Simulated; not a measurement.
**Hyperfine shifts in Li2MnO2F from spin-polarised DFT**

How far does Mn shift the 7Li, 19F and 17O resonances of Li2MnO2F at 340 K?

Calculated with an electronic-structure code; DFT, PBEsol+U, plane-wave PAW, default files (PAW set soft_2), collinear spin, scalar-relativistic.

### Step 1. Starting point

The structure is monoclinic, space group Cc (No. 9). The conventional cell has a = 5.169 Å, b = 8.935 Å, c = 5.161 Å, α = 90.00°, β = 110.50°, γ = 90.00°. Nearest to Mn lie 4 O at 1.91 to 2.10 Å and 2 F at 2.06 to 2.34 Å. F has 3 Li at 1.98 to 2.20 Å and 2 Mn at 2.06 to 2.34 Å nearest. Nearest to O lie 2 Mn at 1.91 to 2.10 Å and 4 Li at 2.06 to 2.16 Å. Nearest to O lie 2 Mn at 1.95 to 1.96 Å and 4 Li at 2.08 to 2.37 Å. Li has 4 O at 2.06 to 2.08 Å and 1 F at 2.20 Å nearest. Nearest to Li lie 2 F at 1.98 to 2.11 Å and 4 O at 2.09 to 2.37 Å. Farther neighbours and most contacts between anions are not listed.

The cell is a computed entry of the Materials Project; it need not be the form that is stable at ambient conditions. The atoms were relaxed beforehand at this level of theory at fixed cell, with all moments parallel.

### Step 2. The ferromagnetic state

With all Mn moments parallel, the spin density at each nucleus is that of the fully magnetised paramagnet. A Hubbard U holds the open shell closer to the ion than the plain functional does, which changes how much spin reaches the ligands.

Contents of input.yaml:

```yaml
crystal:
  lattice:
    - [2.5846037735, -4.4674631977, 0.0]
    - [2.5846037735, 4.4674631977, 0.0]
    - [-1.8070826063, 0.0, 4.8345287946]
  atoms:
    - { symbol: Mn, position: [0.8820336826, 0.0780394869, 0.7510394621], spin: 4.0 }
    - { symbol: Mn, position: [0.0780394869, 0.8820336826, 0.2510394621], spin: 4.0 }
    - { symbol: F, position: [0.1503867986, 0.3364109536, 0.5304774645] }
    - { symbol: F, position: [0.3364109536, 0.1503867986, 0.0304774645] }
    - { symbol: O, position: [0.4680377139, 0.9926125431, 0.4901546939] }
    - { symbol: O, position: [0.9926125431, 0.4680377139, 0.9901546939] }
    - { symbol: O, position: [0.7189868574, 0.8451922141, 0.0042585511] }
    - { symbol: O, position: [0.8451922141, 0.7189868574, 0.5042585511] }
    - { symbol: Li, position: [0.6145861412, 0.433699419, 0.7331830007] }
    - { symbol: Li, position: [0.433699419, 0.6145861412, 0.2331830007] }
    - { symbol: Li, position: [0.2346952511, 0.7436014386, 0.7404598276] }
    - { symbol: Li, position: [0.7436014386, 0.2346952511, 0.2404598276] }
magnetization:
  spin_polarized: true
kpoints:
  mp_grid: { grid: [5, 5, 4] }
scf:
  lower_state_search: "off"
  occupations: { method: fermi_dirac, width: 0.02 }
hamiltonian:
  xc: pbesol
  hubbard: [{ species: Mn, l: d, u_eff: 5 }]
output:
  efg:
    contact_densities: true
    quadrupole_moments_barn: { Mn: 0.33, O: -0.02558, Li: -0.0401 }
  forces: false
  write_density: true
  write_potential: true
  elf: true
  volumetric_format: npy
```

Started as:

```sh
> dft run input.yaml --threads 4 --pin off --max-ram 8192MiB --backend cpu --events-out ev --progress --plain --runs-dir out
```

Numbers of over 12 decimals in the logs are rounded to 6 here.

The program printed:

```text
[a pick of lines, long numbers rounded; other set-up, energy and force rows are left out]
Functional definition: PBEsol
Crystal: 12 atoms, lattice volume = 111.645 Å³
Basis set: ecut = 420 eV, 2185 PW (Γ)
Symmetry: 2 space group operations
Magnetic group: BNS 9.37 (UNI 44), of the structure as read, at distance tolerance 4.8e-5 Å
k-points: 33 of 100 (time reversal used)
Functional: x = pbesol(κ = 0.804, μ = 0.123457), c = pbesol(β = 0.046)
SCF iter   1: F=—  HF=-12435.586647 eV  |F-HF|=—  |Δ(HF+E_count)|=         —  Δρ=4.88e-1 (↑3.14e-1 ↓4.88e-1)  dr2=7.76e2  dr2_m=2.24e1  M=0.097 μB ∫|m|=2.755 μB  β_m=0.30  ethr=3.10e-3  ⟨swp⟩=6.2  Hψ=13909  notcnv=0  defer=33
preconditioner: auto → Kerker (q_TF=auto, 2.581 Å⁻¹)  [metal: Δε(μ)=0.004 eV  Ē_g=14.069 eV  σ=0.020 eV  W_gap=0.05  n_scr=34 (ndim 8)  ℏωp=26.3 eV  f_vac=0.000  D(μ)=2.24/eV (n_scr^D=12)]
SCF iter   2: F=—  HF=-12407.166209 eV  |F-HF|=—  |Δ(HF+E_count)|=    2.84e1  Δρ=1.32e-1 (↑1.32e-1 ↓1.19e-1)  dr2=3.99e1  dr2_m=6.00e-1  M=8.000 μB ∫|m|=8.347 μB  β_m=0.30  ethr=3.10e-3  ⟨swp⟩=5.1  Hψ=12232  notcnv=0  defer=616
preconditioner: auto → Resta (q_TF=auto, 2.581 Å⁻¹)  ε∞=4.1  [insulator: Δε(μ)=0.482 eV  Ē_g=14.406 eV  σ=0.020 eV  W_gap=1.00  n_scr=34 (ndim 8)  ℏωp=25.3 eV  f_vac=0.000  D(μ)=0.00/eV (n_scr^D=0)  ε∞_Penn≈4.1]
SCF iter   3: F=—  HF=-12400.286431 eV  |F-HF|=—  |Δ(HF+E_count)|=    6.88e0  Δρ=7.31e-2 (↑6.67e-2 ↓7.31e-2)  dr2=1.19e1  dr2_m=4.90e-1  M=8.000 μB ∫|m|=8.508 μB  β_m=0.30  ethr=3.10e-3  ⟨swp⟩=3.9  Hψ=8174  notcnv=0  defer=497
SCF iter   4: F=—  HF=-12398.455290 eV  |F-HF|=—  |Δ(HF+E_count)|=    1.83e0  Δρ=3.72e-2 (↑2.93e-2 ↓3.72e-2)  dr2=1.68e0  dr2_m=4.92e-1  M=8.000 μB ∫|m|=8.628 μB  β_m=0.40  ethr=3.10e-3  ⟨swp⟩=3.2  Hψ=7888  notcnv=0  defer=493
SCF iter   5: F=—  HF=-12398.944981 eV  |F-HF|=—  |Δ(HF+E_count)|=   4.90e-1  Δρ=1.72e-2 (↑1.24e-2 ↓1.72e-2)  dr2=2.93e-1  dr2_m=1.61e-1  M=8.000 μB ∫|m|=8.691 μB  β_m=0.60  ethr=2.10e-3  ⟨swp⟩=2.3  Hψ=6730  notcnv=0  defer=496
SCF iter   6: F=—  HF=-12399.211266 eV  |F-HF|=—  |Δ(HF+E_count)|=   2.66e-1  Δρ=8.55e-3 (↑8.55e-3 ↓6.12e-3)  dr2=1.30e-1  dr2_m=8.72e-3  M=8.000 μB ∫|m|=8.744 μB  β_m=0.55  ethr=3.66e-4  ⟨swp⟩=3.1  Hψ=6594  notcnv=0  defer=496
SCF iter   7: F=—  HF=-12399.186019 eV  |F-HF|=—  |Δ(HF+E_count)|=   2.52e-2  Δρ=1.77e-3 (↑1.77e-3 ↓1.02e-3)  dr2=7.42e-3  dr2_m=7.46e-4  M=8.000 μB ∫|m|=8.737 μB  β_m=0.69  ethr=1.63e-4  ⟨swp⟩=2.0  Hψ=6688  notcnv=0  defer=502
SCF iter   8: F=—  HF=-12399.187802 eV  |F-HF|=—  |Δ(HF+E_count)|=   1.78e-3  Δρ=8.33e-4 (↑8.33e-4 ↓6.89e-4)  dr2=2.53e-3  dr2_m=3.31e-5  M=8.000 μB ∫|m|=8.737 μB  β_m=0.70  ethr=9.28e-6  ⟨swp⟩=2.5  Hψ=6692  notcnv=0  defer=502
SCF iter   9: F=—  HF=-12399.187941 eV  |F-HF|=—  |Δ(HF+E_count)|=   1.39e-4  Δρ=4.64e-4 (↑4.64e-4 ↓4.19e-4)  dr2=8.35e-4  dr2_m=6.66e-6  M=8.000 μB ∫|m|=8.734 μB  β_m=0.75  ethr=3.17e-6  ⟨swp⟩=2.2  Hψ=5176  notcnv=0  defer=502
SCF iter  10: F=—  HF=-12399.187916 eV  |F-HF|=—  |Δ(HF+E_count)|=   2.57e-5  Δρ=2.22e-4 (↑2.22e-4 ↓1.48e-4)  dr2=1.25e-4  dr2_m=3.37e-6  M=8.000 μB ∫|m|=8.734 μB  β_m=0.71  ethr=1.04e-6  ⟨swp⟩=2.1  Hψ=5204  notcnv=0  defer=502
SCF iter  11: F=—  HF=-12399.187907 eV  |F-HF|=—  |Δ(HF+E_count)|=   8.23e-6  Δρ=1.01e-4 (↑1.01e-4 ↓6.33e-5)  dr2=2.02e-5  dr2_m=7.05e-7  M=8.000 μB ∫|m|=8.733 μB  β_m=0.86  ethr=1.56e-7  ⟨swp⟩=2.0  Hψ=4899  notcnv=0  defer=502
SCF iter  12: F=—  HF=-12399.187901 eV  |F-HF|=—  |Δ(HF+E_count)|=   6.66e-6  Δρ=4.20e-5 (↑4.20e-5 ↓1.71e-5)  dr2=2.42e-6  dr2_m=2.08e-7  M=8.000 μB ∫|m|=8.733 μB  β_m=0.93  ethr=2.53e-8  ⟨swp⟩=2.1  Hψ=4526  notcnv=0  defer=502
SCF iter  13: F=—  HF=-12399.187901 eV  |F-HF|=—  |Δ(HF+E_count)|=   5.73e-8  Δρ=1.11e-5 (↑1.11e-5 ↓5.90e-6)  dr2=2.10e-7  dr2_m=1.41e-8  M=8.000 μB ∫|m|=8.733 μB  β_m=0.93  ethr=3.02e-9  ⟨swp⟩=2.5  Hψ=5253  notcnv=0  defer=502
SCF iter  14: F=-12399.187901 eV  HF=-12399.187901 eV  |F-HF|=1.48e-8  |Δ(HF+E_count)|=   1.73e-8  Δρ=2.96e-6 (↑2.96e-6 ↓2.49e-6)  dr2=2.16e-8  dr2_m=7.07e-10  M=8.000 μB ∫|m|=8.733 μB  ethr=1.25e-10  ⟨swp⟩=11.3  Hψ=15523  notcnv=0
SCF 1 converged in 14 iterations: F = -12399.187901 eV  dr2 = 2.16e-8
SCF converged after 14 iterations
Magnetization: 8.0000 μB (44.0000 up, 36.0000 down)
Absolute magnetization: 8.7539 μB (∫|ρ↑−ρ↓|, with the PAW one-centre terms)
Per-site moments (μB) at R_I (Å): [(3.440484, 0.786688), (3.440484, 0.786688), (0.015290, 0.815136), (0.015290, 0.815136), (-0.018078, 0.786688), (-0.018078, 0.786688), (-0.089885, 0.802915), (-0.089885, 0.802915), (0.00100717, 0.851652), (0.00100717, 0.851652), (0.00152625, 0.815136), (0.00152625, 0.815136)]
Free energy (F): -12399.187901 eV
Fermi energy:    6.927708 eV
--- PAW observables at the nuclei: V_zz in 10²¹ V/m², potentials from the cell's mean, atoms counted from 1 ---
  atom   1  Mn V_zz =    +2.335919   η = 0.7107   by run symmetry: allowed   C_q = +18.6392 MHz
            electrostatic potential = -3025.104870 V   contact ρ = 87587.504448 e/Å³   contact ρ_s (e/Å³): all electrons -2.796039, valence +5.975088
  atom   2  Mn V_zz =    +2.335919   η = 0.7107   by run symmetry: allowed   C_q = +18.6392 MHz
            electrostatic potential = -3025.104870 V   contact ρ = 87587.504448 e/Å³   contact ρ_s (e/Å³): all electrons -2.796039, valence +5.975088
  atom   3  F  V_zz =    +4.154299   η = 0.2912   by run symmetry: allowed
            electrostatic potential = -736.843848 V   contact ρ = 3109.548328 e/Å³   contact ρ_s (e/Å³): all electrons +0.580565, valence +0.639402
  atom   4  F  V_zz =    +4.154299   η = 0.2912   by run symmetry: allowed
            electrostatic potential = -736.843848 V   contact ρ = 3109.548328 e/Å³   contact ρ_s (e/Å³): all electrons +0.580565, valence +0.639402
  atom   5  O  V_zz =    +8.928262   η = 0.0341   by run symmetry: allowed   C_q = -5.5223 MHz
            electrostatic potential = -621.790043 V   contact ρ = 2142.873065 e/Å³   contact ρ_s (e/Å³): all electrons +0.590925, valence +0.539749
  atom   6  O  V_zz =    +8.928262   η = 0.0341   by run symmetry: allowed   C_q = -5.5223 MHz
            electrostatic potential = -621.790043 V   contact ρ = 2142.873065 e/Å³   contact ρ_s (e/Å³): all electrons +0.590925, valence +0.539749
  atom   7  O  V_zz =    -6.463479   η = 0.8870   by run symmetry: allowed   C_q = +3.9978 MHz
            electrostatic potential = -621.404951 V   contact ρ = 2143.180083 e/Å³   contact ρ_s (e/Å³): all electrons +0.090214, valence -0.074597
  atom   8  O  V_zz =    -6.463479   η = 0.8870   by run symmetry: allowed   C_q = +3.9978 MHz
            electrostatic potential = -621.404951 V   contact ρ = 2143.180083 e/Å³   contact ρ_s (e/Å³): all electrons +0.090214, valence -0.074597
  atom   9  Li V_zz =    -0.143281   η = 0.8184   by run symmetry: allowed   C_q = +0.1389 MHz
            electrostatic potential = -169.578026 V   contact ρ = 92.968191 e/Å³   contact ρ_s (e/Å³): all electrons +0.022908, valence +0.022581
  atom  10  Li V_zz =    -0.143281   η = 0.8184   by run symmetry: allowed   C_q = +0.1389 MHz
            electrostatic potential = -169.578026 V   contact ρ = 92.968191 e/Å³   contact ρ_s (e/Å³): all electrons +0.022908, valence +0.022581
  atom  11  Li V_zz =    -0.132610   η = 0.6793   by run symmetry: allowed   C_q = +0.1286 MHz
            electrostatic potential = -169.428197 V   contact ρ = 92.953211 e/Å³   contact ρ_s (e/Å³): all electrons +0.021601, valence +0.021482
  atom  12  Li V_zz =    -0.132610   η = 0.6793   by run symmetry: allowed   C_q = +0.1286 MHz
            electrostatic potential = -169.428197 V   contact ρ = 92.953211 e/Å³   contact ρ_s (e/Å³): all electrons +0.021601, valence +0.021482
--- Band table (eV; the first three rows and the last of 66) ---
  k-point 0 ↑: bands = ["-74.4887", "-74.4860", "-43.3953", "-43.3913", "-43.3753", "-43.3642", "-43.2045", "-43.2015", "-36.3681", "-36.3541", "-36.2243", "-36.2177", "-16.4747", "-16.3847", "-10.6354", "-10.0032", "-9.7474", "-9.7407", "-0.0680", "0.0458", "0.0996", "0.4174", "0.7955", "1.0933", "1.1936", "1.3595", "1.4447", "1.5059", "1.7873", "2.0606", "2.7047", "2.8145", "2.9759", "3.2971", "3.9663", "4.1957", "4.8000", "5.0310", "5.4255", "5.4984", "5.7016", "5.7276", "6.1468", "6.5155", "7.4829", "8.7121", "11.3979", "13.7638", "16.0757", "16.1702", "16.9570", "17.0604", "17.1805", "17.6602", "18.5488", "18.6990"]
  k-point 1 ↑: bands = ["-74.4883", "-74.4864", "-43.3946", "-43.3918", "-43.3739", "-43.3660", "-43.2040", "-43.2019", "-36.3659", "-36.3560", "-36.2232", "-36.2185", "-16.4596", "-16.3959", "-10.5631", "-10.1249", "-9.7350", "-9.7332", "-0.0690", "0.1373", "0.2999", "0.3699", "0.7391", "0.8419", "1.1139", "1.4383", "1.4683", "1.7619", "1.9409", "2.0839", "2.6925", "2.7503", "3.1026", "3.2446", "3.8199", "4.1573", "4.7573", "4.9104", "5.3829", "5.4341", "5.5705", "5.6519", "6.1771", "6.2445", "7.7942", "8.6447", "12.0250", "13.7021", "16.1698", "16.2492", "16.6969", "16.8136", "17.5037", "18.0958", "18.3555", "18.4704"]
  k-point 2 ↑: bands = ["-74.4874", "-74.4874", "-43.3930", "-43.3930", "-43.3701", "-43.3701", "-43.2029", "-43.2029", "-36.3607", "-36.3607", "-36.2207", "-36.2207", "-16.4258", "-16.4258", "-10.3654", "-10.3654", "-9.7272", "-9.7272", "-0.0110", "-0.0110", "0.5167", "0.5167", "0.8014", "0.8014", "1.1466", "1.1466", "1.5866", "1.5866", "2.2396", "2.2396", "2.6886", "2.6886", "3.2054", "3.2054", "3.8556", "3.8556", "4.7720", "4.7720", "5.3587", "5.3587", "5.4946", "5.4946", "6.1309", "6.1309", "8.3288", "8.3288", "13.1205", "13.1205", "16.2744", "16.2744", "16.6831", "16.6831", "17.7766", "17.7766", "18.5010", "18.5010"]
  k-point 32 ↓: bands = ["-70.0957", "-70.0957", "-39.3669", "-39.3669", "-39.0979", "-39.0979", "-38.5918", "-38.5918", "-36.3560", "-36.3560", "-36.2179", "-36.2179", "-16.3515", "-16.3515", "-10.2878", "-10.2878", "-9.7366", "-9.7366", "1.1326", "1.1326", "1.4821", "1.4821", "2.0143", "2.0143", "2.6153", "2.6153", "3.5177", "3.5177", "4.0141", "4.0141", "4.3764", "4.3764", "4.8022", "4.8022", "5.3211", "5.3211", "10.6373", "10.6373", "11.0367", "11.0367", "11.1945", "11.1945", "11.3614", "11.3614", "11.7779", "11.7779", "14.9070", "14.9070", "15.8470", "15.8470", "16.3669", "16.3669", "18.4096", "18.4096", "19.2325", "19.2325"]
Occupation matrices written to <dir>
```

Run time: 12 s. Hardware: 4 threads of Intel Xeon Platinum 8488C (Sapphire Rapids), shared host; peak memory 0.74 GiB.

The cell holds 8.00 μB on 2 Mn, so S = 2.00. The contact field is B = (2μ₀/3) μB ρ_s, 7.769 T for 1 e/Å³, and A_iso = γB/(2πS) sums over all ions. The valence part leaves out the polarisation of the shells that the files keep in the core (H has none; for Li and Na most or all inner electrons count as valence):

```
 site  atom  atoms in cell                                                                 links to Mn  field (T)  valence part (T)  A_iso (MHz)
Li(1)     9              2  7 Mn through links of 84 to 91° (8), 99 to 102° (2), 162° (1) and 175° (1)      0.178             0.175         1.47
Li(2)    11              2      7 Mn through links of 83 to 91° (7), 95 to 99° (3) and 171 to 174° (2)      0.168             0.167         1.39
    F     3              2                                            bonded to 2 Mn at 2.06 to 2.34 Å       4.51              4.97         90.4
 O(1)     5              2                                            bonded to 2 Mn at 1.91 to 2.10 Å       4.59              4.19        -13.3
 O(2)     7              2                                            bonded to 2 Mn at 1.95 to 1.96 Å      0.701            -0.580        -2.02
```

Spin density in the ac plane of the conventional cell at fractional y = 0.090, with atoms of Mn and F and Li within 0.2 Å of it.

Ten even steps from '0' (-0.2 e/Å³) to '9' (5.4 e/Å³), each cell a mean:
```
00000000000000
21000000000001
93000000000027
71000000000039
10000000000013
00000000000000
00000000000000
00000000000000
00000000000000
00000000000000
00000000000000
00000000000000
00000000000000
```
Columns run along a (5.2 Å), rows up along c (5.2 Å), edges of the conventional cell, whose origin can differ from the input's. Atoms in or near the plane, at fractional coordinates: Mn at (0.98, 0.75), F at (0.24, 0.53), Li at (0.52, 0.23).

(Part 1 of 2 ends here.)

[Logs are printed without paths, hosts, clocks, repeated set-up lines and the standing remarks that a program may print on its own settings, such as how far it seeks lower states.]

[Hosts, paths, dates, database ids (printed as entryN), source tags and the programs' standing remarks are cut or masked in the printed files.]
